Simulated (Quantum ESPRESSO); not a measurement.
## MgNi3C (Pm-3m): phonons by level of theory

How much do the vibrations of MgNi3C (Pm-3m) move from one level of theory to another?

Calculated with Quantum ESPRESSO 7.5; DFT LDA, scalar-relativistic, plane waves, PseudoDojo norm-conserving pseudopotentials.

Report form: the programs' logs are mostly left out.

## 1. Set-up

The structure is cubic, space group Pm-3m (No. 221). The conventional cell has a = 3.809 Å, b = 3.809 Å, c = 3.809 Å, α = 90.00°, β = 90.00°, γ = 90.00°. Nearest to Mg lie 12 Ni at 2.69 Å. Nearest to Ni lie 2 C at 1.90 Å and 4 Mg at 2.69 Å and 8 Ni at 2.69 Å. C has 6 Ni at 1.90 Å nearest. Farther neighbours are not listed.

Structure file:

```
Mg Ni C
1.0
     3.80890    0.00000    0.00000
     0.00000    3.80890    0.00000
     0.00000    0.00000    3.80890
Mg Ni C
1 3 1
Direct
  0.00000 0.00000 0.00000
  0.00000 0.50000 0.50000
  0.50000 0.00000 0.50000
  0.50000 0.50000 0.00000
  0.50000 0.50000 0.50000
```

## 2. A probe with smearing

Before anything dear is run, a loose run with smearing shows whether this is a metal and how far the cell is from rest.

The input, probe.in:

```
&CONTROL
  calculation = 'scf'
  prefix      = 'x'
  outdir      = './tmp'
  pseudo_dir  = './pseudo'
  tprnfor     = .true.
  tstress     = .true.
  verbosity   = 'high'
/
&SYSTEM
  ibrav       = 1
  celldm(1)   = 7.19777784
  nat         = 5
  ntyp        = 3
  ecutwfc     = 98.0
  occupations = 'smearing'
  smearing    = 'gaussian'
  degauss     = 0.01
/
&ELECTRONS
  conv_thr         = 1.0d-07
  mixing_beta      = 0.7
  electron_maxstep = 100
/
ATOMIC_SPECIES
 Mg     24.3050  Mg.upf
 Ni     58.6934  Ni.upf
 C      12.0110  C.upf
ATOMIC_POSITIONS crystal
 Mg     0.000000000   0.000000000   0.000000000
 Ni     0.000000000   0.500000000   0.500000000
 Ni     0.500000000   0.000000000   0.500000000
 Ni     0.500000000   0.500000000   0.000000000
 C      0.500000000   0.500000000   0.500000000
K_POINTS automatic
 6 6 6 0 0 0
```

On the command line:

```console
$ OMP_NUM_THREADS=1 mpirun -n 4 pw.x -nk 4 -in probe.in > probe.out
```

The job ended after 16 s (4 MPI ranks of Arm Neoverse V1, shared host; 64 s of CPU time).

Numbers from this step:

- volume per atom: 11.05 Å³
- pressure: -10.92 GPa
- gap on the k-mesh: 0 eV

No gap opens on this mesh, so smearing is kept; the start stands at -11 GPa.

## 3. Relaxing the cell and atoms

The relaxation runs at a cutoff a fifth above that of the response, since stress converges more slowly with the basis than frequencies do. Forces and stress are brought to rest with tight thresholds.

The input, relax.in:

```
&CONTROL
  calculation   = 'vc-relax'
  prefix        = 'x'
  outdir        = './tmp'
  pseudo_dir    = './pseudo'
  tprnfor       = .true.
  tstress       = .true.
  forc_conv_thr = 2.0d-05
  etot_conv_thr = 1.0d-07
  nstep         = 40
/
&SYSTEM
  ibrav       = 1
  celldm(1)   = 7.19777784
  nat         = 5
  ntyp        = 3
  ecutwfc     = 118
  occupations = 'smearing'
  smearing    = 'mv'
  degauss     = 0.02
/
&ELECTRONS
  conv_thr         = 1.0d-11
  mixing_beta      = 0.7
  electron_maxstep = 100
/
&IONS
/
&CELL
  press_conv_thr = 0.2
/
ATOMIC_SPECIES
 Mg     24.3050  Mg.upf
 Ni     58.6934  Ni.upf
 C      12.0110  C.upf
ATOMIC_POSITIONS crystal
 Mg     0.000000000   0.000000000   0.000000000
 Ni     0.000000000   0.500000000   0.500000000
 Ni     0.500000000   0.000000000   0.500000000
 Ni     0.500000000   0.500000000   0.000000000
 C      0.500000000   0.500000000   0.500000000
K_POINTS automatic
 6 6 6 0 0 0
```

On the command line:

```console
$ OMP_NUM_THREADS=1 mpirun -n 4 pw.x -nk 4 -in relax.in > relax.out
```

Elapsed: 2.4 min, on 4 MPI ranks.

Relaxation path:

| step | energy less that of the first step (eV) | largest force (eV/Å) | pressure (GPa) | volume (Å³) |
| --- | --- | --- | --- | --- |
| 1 | 0.0000 | 0.0000 | -10.88 | 55.26 |
| 2 | -0.1138 | 0.0000 | -0.70 | 52.25 |
| 3 | -0.1142 | 0.0000 | 0.08 | 52.05 |
| 4 | -0.1142 | 0.0000 | 0.00 | 52.07 |
| 5 | -0.1142 | 0.0000 | 0.00 | 52.07 |
| 6 | -0.1139 | 0.0000 | 0.00 | 52.07 |

```
conventional cell, symmetrised  before  after  change
                         a (Å)   3.809  3.734  -2.0 %
                         b (Å)   3.809  3.734  -2.0 %
                         c (Å)   3.809  3.734  -2.0 %
              volume (Å³/atom)   11.05  10.41  -5.8 %
```

Final coordinates:

```
Mg Ni C
1.0
     3.73425    0.00000    0.00000
     0.00000    3.73425    0.00000
     0.00000    0.00000    3.73425
Mg Ni C
1 3 1
Direct
  0.00000 0.00000 0.00000
  0.00000 0.50000 0.50000
  0.50000 0.00000 0.50000
  0.50000 0.50000 0.00000
  0.50000 0.50000 0.50000
```

The last row of the table of steps is pw.x's closing run on a basis chosen anew for the final cell, so its energy can jump.

This step gave:

* volume per atom: 10.41 Å³
* pressure: -0.003000 GPa

The volume changes by -5.8 % from the cell with which this run began.

## 4. Self-consistent run for the response

The response is built on this ground state, so it is converged far tighter than an energy would need. Smearing stays on, as the first look found no gap above 0.3 eV.

The input, scf.in:

```
&CONTROL
  calculation = 'scf'
  prefix      = 'x'
  outdir      = './tmp'
  pseudo_dir  = './pseudo'
  tprnfor     = .true.
  tstress     = .true.
/
&SYSTEM
  ibrav       = 1
  celldm(1)   = 7.05670379
  nat         = 5
  ntyp        = 3
  ecutwfc     = 98.0
  occupations = 'smearing'
  smearing    = 'mv'
  degauss     = 0.02
/
&ELECTRONS
  conv_thr         = 1.0d-12
  mixing_beta      = 0.7
  electron_maxstep = 100
/
ATOMIC_SPECIES
 Mg     24.3050  Mg.upf
 Ni     58.6934  Ni.upf
 C      12.0110  C.upf
ATOMIC_POSITIONS crystal
 Mg     0.000000000   0.000000000   0.000000000
 Ni     0.000000000   0.500000000   0.500000000
 Ni     0.500000000   0.000000000   0.500000000
 Ni     0.500000000   0.500000000   0.000000000
 C      0.500000000   0.500000000   0.500000000
K_POINTS automatic
 8 8 8 0 0 0
```

On the command line:

```console
$ OMP_NUM_THREADS=1 mpirun -n 4 pw.x -nk 4 -in scf.in > scf.out
```

The job ended after 41 s (4 MPI ranks).

Numbers from this step:

```yaml
pressure: 0.08 GPa
```

The cell stands at 0.08 GPa, close enough for phonons.

## 5. Linear response at Γ

At q = 0 one unit cell holds all displacements; symmetry groups them into irreducible representations that are solved one by one. With smeared occupations no response to a homogeneous field can be asked.

The input, ph.in:

```
phonons
&INPUTPH
  prefix       = 'x'
  outdir       = './tmp'
  fildyn       = 'g.dyn'
  tr2_ph       = 1.0d-18
  alpha_mix(1) = 0.4
  nmix_ph      = 8
/
0.000000000000 0.000000000000 0.000000000000
```

On the command line:

```console
$ OMP_NUM_THREADS=1 mpirun -n 4 ph.x -nk 4 -in ph.in > ph.out
```

Run time: 35 min. Hardware: 4 MPI ranks; 2.3 h of CPU time.

This step gave:

| Item | Value |
| --- | --- |
| largest acoustic frequency at the zone centre before the sum rule | 5.37 cm⁻¹ |
| highest optical zone-centre mode (no LO-TO term) | 630.0 cm⁻¹ |
| lowest optical zone-centre mode | 141.2 cm⁻¹ |

The acoustic modes at Γ come out as far as 5.4 cm⁻¹ from zero, where they should vanish, a small numerical error.

## 6. Zone-centre analysis

A rigid shift of the crystal must cost nothing, but grids and finite bases break this; the acoustic sum rule is imposed before the matrix is diagonalised again.

The input, dynmat.in:

```
&INPUT
  fildyn = 'g.dyn'
  asr    = 'simple'
  fileig = 'dynmat.eig'
/
```

On the command line:

```console
$ dynmat.x -in dynmat.in > dynmat.out
```

It took 0.46 s on 1 thread.

Read from the output:

| Property | Result |
| --- | --- |
| lowest optical zone-centre mode | 141.1 cm⁻¹ |

Unit eigenvectors of the mass-weighted matrix after the sum rule; no LO-TO term. The modes at Γ (shares of kinetic energy by element, %):

```
mode  frequency (cm⁻¹)  symmetry  Mg %  Ni %  C %
   1               0.0  acoustic    11    83    6
   2               0.0  acoustic    11    83    6
   3               0.0  acoustic    11    83    6
   4             141.1       T1u     9    77   14
   5             141.1       T1u     9    77   14
   6             141.1       T1u     9    77   14
   7             179.8       T2u     0   100    0
   8             179.8       T2u     0   100    0
   9             179.8       T2u     0   100    0
  10             292.2       T1u    80    20    0
  11             292.2       T1u    80    20    0
  12             292.2       T1u    80    20    0
  13             630.0       T1u     0    20   80
  14             630.0       T1u     0    20   80
  15             630.0       T1u     0    20   80
```

Displacements in mode 6 (141.1 cm⁻¹), the largest set to 1:
```
Mg1 -0.01  0.01 -0.55
Ni2  0.02  0.00 -0.43
Ni3 -0.01 -0.01 -0.43
Ni4 -0.01  0.00  0.87
C5   0.02 -0.01  1.00
```

Displacements in mode 14 (630.0 cm⁻¹), the largest set to 1:
```
Mg1  0.00  0.00 -0.01
Ni2  0.00  0.00  0.01
Ni3  0.00  0.00  0.01
Ni4  0.00  0.00 -0.23
C5   0.00  0.00  1.00
```

The rule also moves an optical mode by 0.3 cm⁻¹.

## 7. Relaxing the cell and atoms, PBE, PseudoDojo NC

Each level has its own equilibrium cell, and frequencies belong to that cell.

The potential files change with the level, under the same file names as before.

This step: DFT PBE, scalar-relativistic, plane waves, PseudoDojo norm-conserving pseudopotentials (Quantum ESPRESSO 7.5).

Changes to relax.in since step 3:

```diff
@@ -13,3 +13,3 @@
   ibrav       = 1
-  celldm(1)   = 7.19777784
+  celldm(1)   = 7.05670379
   nat         = 5
```

On the command line:

```console
$ OMP_NUM_THREADS=1 mpirun -n 4 pw.x -nk 4 -in relax.in > relax.out
```

It took 2.2 min on 4 MPI ranks.

Step by step:

```
step  energy less that of the first step (eV)  largest force (eV/Å)  pressure (GPa)  volume (Å³)
   1                                   0.0000                0.0000           13.72        52.07
   2                                  -0.1468                0.0000           -0.25        55.80
   3                                  -0.1469                0.0000           -0.03        55.73
   4                                  -0.1469                0.0000            0.00        55.72
   5                                  -0.1473                0.0000            0.00        55.72
```

```
conventional cell, symmetrised  before  after  change
                         a (Å)   3.734  3.819  +2.3 %
                         b (Å)   3.734  3.819  +2.3 %
                         c (Å)   3.734  3.819  +2.3 %
              volume (Å³/atom)   10.41  11.14  +7.0 %
```

The relaxed structure:

```
CELL_PARAMETERS angstrom
3.81948 0.00000 0.00000
0.00000 3.81948 0.00000
0.00000 0.00000 3.81948
ATOMIC_POSITIONS crystal
Mg 0.00000 0.00000 0.00000
Ni 0.00000 0.50000 0.50000
Ni 0.50000 0.00000 0.50000
Ni 0.50000 0.50000 0.00000
C 0.50000 0.50000 0.50000
```

This step gave:

| Quantity | Value |
| --- | --- |
| volume per atom | 11.14 Å³ |
| pressure | 0.003000 GPa |

The volume changes by +7.0 % from the cell with which this run began.

## 8. Ground state, PBE, PseudoDojo NC

Changes to scf.in since step 4:

```diff
@@ -10,3 +10,3 @@
   ibrav       = 1
-  celldm(1)   = 7.05670379
+  celldm(1)   = 7.21777903
   nat         = 5
```

On the command line:

```console
$ OMP_NUM_THREADS=1 mpirun -n 4 pw.x -nk 4 -in scf.in > scf.out
```

Wall time 38 s (4 MPI ranks); 2.5 min of CPU time.

This step gave:

- pressure: 0.078 GPa

## 9. Zone-centre response, PBE, PseudoDojo NC

It starts from a fresh copy of the ground state of step 8.

ph.in is that of step 5.

On the command line:

```console
$ OMP_NUM_THREADS=1 mpirun -n 4 ph.x -nk 4 -in ph.in > ph.out
```

Run time: 39 min. Hardware: 4 MPI ranks; 2.6 h of CPU time.

Read from the output:

```yaml
largest_acoustic_frequency_at_the_zone_centre_before_the_sum_rule: 29.8 cm⁻¹
highest_optical_zone_centre_mode_no_lo_to_term: 565.0 cm⁻¹
lowest_optical_zone_centre_mode: 145.0 cm⁻¹
```

The acoustic modes at Γ come out as far as 29.8 cm⁻¹ from zero, where they should vanish, a sizeable error of basis and grid.

## 10. Modes with the sum rule, PBE, PseudoDojo NC

dynmat.in is that of step 6.

On the command line:

```console
$ dynmat.x -in dynmat.in > dynmat.out
```

Elapsed: 0.46 s, on 1 thread.

This step gave:

```
lowest optical zone-centre mode : 142.5 cm⁻¹
```

Unit eigenvectors of the mass-weighted matrix after the sum rule; no LO-TO term. Modes at Γ, with each element's share of the kinetic energy:

```csv
mode,frequency (cm⁻¹),symmetry,Mg %,Ni %,C %
1,0.0,acoustic,11,83,6
2,0.0,acoustic,11,83,6
3,0.0,acoustic,11,83,6
4,142.5,T1u,9,78,14
5,142.5,T1u,9,78,14
6,142.5,T1u,9,78,14
7,171.4,T2u,0,100,0
8,171.4,T2u,0,100,0
9,171.4,T2u,0,100,0
10,276.8,T1u,80,20,0
11,276.8,T1u,80,20,0
12,276.8,T1u,80,20,0
13,565.0,T1u,0,19,81
14,565.0,T1u,0,19,81
15,565.0,T1u,0,19,81
```

Displacements in mode 6 (142.5 cm⁻¹), the largest set to 1:
```
Mg1  0.10 -0.13 -0.57
Ni2 -0.15 -0.10 -0.43
Ni3  0.07  0.21 -0.43
Ni4  0.07 -0.10  0.89
C5  -0.17  0.24  1.00
```

Displacements in mode 9 (171.4 cm⁻¹), the largest set to 1:
```
Mg1  0.00  0.00  0.00
Ni2  0.00 -0.35  1.00
Ni3 -0.12  0.00 -1.00
Ni4  0.12  0.35  0.00
C5   0.00  0.00  0.00
```

With PBE and PseudoDojo NC the highest optical mode lies at 565 cm⁻¹, -10.3 % from the first level, in a cell 7.0 % larger.

## 11. Check by a frozen phonon, PBE, PseudoDojo NC

The atoms are moved along one mode, by 0.015 Å at most in any Cartesian component, and the restoring forces give its frequency without the response code: a check of the response kernel of this functional.

The input, frozen.in:

```
&CONTROL
  calculation = 'scf'
  prefix      = 'x'
  outdir      = './tmp'
  pseudo_dir  = './pseudo'
  tprnfor     = .true.
/
&SYSTEM
  ibrav       = 1
  celldm(1)   = 7.21777903
  nat         = 5
  ntyp        = 3
  ecutwfc     = 98.0
  occupations = 'smearing'
  smearing    = 'mv'
  degauss     = 0.02
/
&ELECTRONS
  conv_thr         = 1.0d-11
  mixing_beta      = 0.7
  electron_maxstep = 100
/
ATOMIC_SPECIES
 Mg     24.3050  Mg.upf
 Ni     58.6934  Ni.upf
 C      12.0110  C.upf
ATOMIC_POSITIONS crystal
 Mg     0.000000000   0.000000000  -0.000053825
 Ni     0.000000000   0.500000000   0.500044137
 Ni     0.500000000   0.000000000   0.500044137
 Ni     0.500000000   0.500000000  -0.000869678
 C      0.500000000   0.500000000   0.503927232
K_POINTS automatic
 8 8 8 0 0 0
```

On the command line:

```console
$ OMP_NUM_THREADS=1 mpirun -n 4 pw.x -nk 4 -in frozen.in > frozen.out
```

Run time: 87 s. Hardware: 4 MPI ranks.

Numbers from this step:

- frequency from the forces: 565.7 cm⁻¹
- frequency from linear response: 565 cm⁻¹

The forces give 565.7 cm⁻¹ against 565.0 cm⁻¹ from linear response after the sum rule.

## 12. Check by a frozen phonon, PBE, PseudoDojo NC

Changes to frozen.in since step 11:

```diff
@@ -27,7 +27,7 @@
 ATOMIC_POSITIONS crystal
- Mg     0.000000000   0.000000000  -0.000053825
- Ni     0.000000000   0.500000000   0.500044137
- Ni     0.500000000   0.000000000   0.500044137
- Ni     0.500000000   0.500000000  -0.000869678
- C      0.500000000   0.500000000   0.503927232
+ Mg    -0.002231234  -0.001620102   0.000000000
+ Ni     0.003514344   0.498768279   0.500000000
+ Ni     0.498303400   0.002550570   0.500000000
+ Ni     0.498303400   0.498768279   0.000000000
+ C      0.503927232   0.502850772   0.500000000
 K_POINTS automatic
```

Run time: 3.7 min. Hardware: 4 MPI ranks; 15 min of CPU time.

Read from the output:

| Item | Value |
| --- | --- |
| frequency from the forces | 145.5 cm⁻¹ |
| frequency from linear response | 142.5 cm⁻¹ |

The forces give 145.5 cm⁻¹ against 142.5 cm⁻¹ from linear response after the sum rule and 145.0 cm⁻¹ before it; forces and raw response share the error of the grid, so this doesn't settle which value is nearer the converged one.

## 13. Relaxing the cell and atoms, PBEsol, PseudoDojo NC

The potential files change with the level, under the same file names as before.

This step: DFT PBEsol, scalar-relativistic, plane waves, PseudoDojo norm-conserving pseudopotentials (Quantum ESPRESSO 7.5).

relax.in is that of step 7.

On the command line:

```console
$ OMP_NUM_THREADS=1 mpirun -n 4 pw.x -nk 4 -in relax.in > relax.out
```

The job ended after 2.2 min (4 MPI ranks).

The steps of the relaxation:

```
step  energy less that of the first step (eV)  largest force (eV/Å)  pressure (GPa)  volume (Å³)
   1                                   0.0000                0.0000            6.42        52.07
   2                                  -0.0320                0.0000           -0.28        53.80
   3                                  -0.0321                0.0000           -0.02        53.72
   4                                  -0.0321                0.0000            0.00        53.72
   5                                  -0.0323                0.0000            0.00        53.72
```

| conventional cell, symmetrised | before | after | change |
| --- | --- | --- | --- |
| a (Å) | 3.734 | 3.773 | +1.0 % |
| b (Å) | 3.734 | 3.773 | +1.0 % |
| c (Å) | 3.734 | 3.773 | +1.0 % |
| volume (Å³/atom) | 10.41 | 10.74 | +3.2 % |

The relaxed structure:

```
CELL_PARAMETERS angstrom
3.77320 0.00000 0.00000
0.00000 3.77320 0.00000
0.00000 0.00000 3.77320
ATOMIC_POSITIONS crystal
Mg 0.00000 0.00000 0.00000
Ni 0.00000 0.50000 0.50000
Ni 0.50000 0.00000 0.50000
Ni 0.50000 0.50000 0.00000
C 0.50000 0.50000 0.50000
```

Numbers from this step:

| Quantity | Value |
| --- | --- |
| volume per atom | 10.74 Å³ |
| pressure | 0.002 GPa |

The volume changes by +3.2 % from the cell with which this run began.

[end of part 1 of 2]

[Host names and launcher messages were left out of these logs when they were recorded.]

[Logs are printed without paths, hosts, clocks, repeated set-up lines and the standing remarks that a program may print on its own settings, such as how far it seeks lower states.]

[Hosts, paths, dates, database ids (printed as entryN), source tags and the programs' standing remarks are cut or masked in the printed files.]
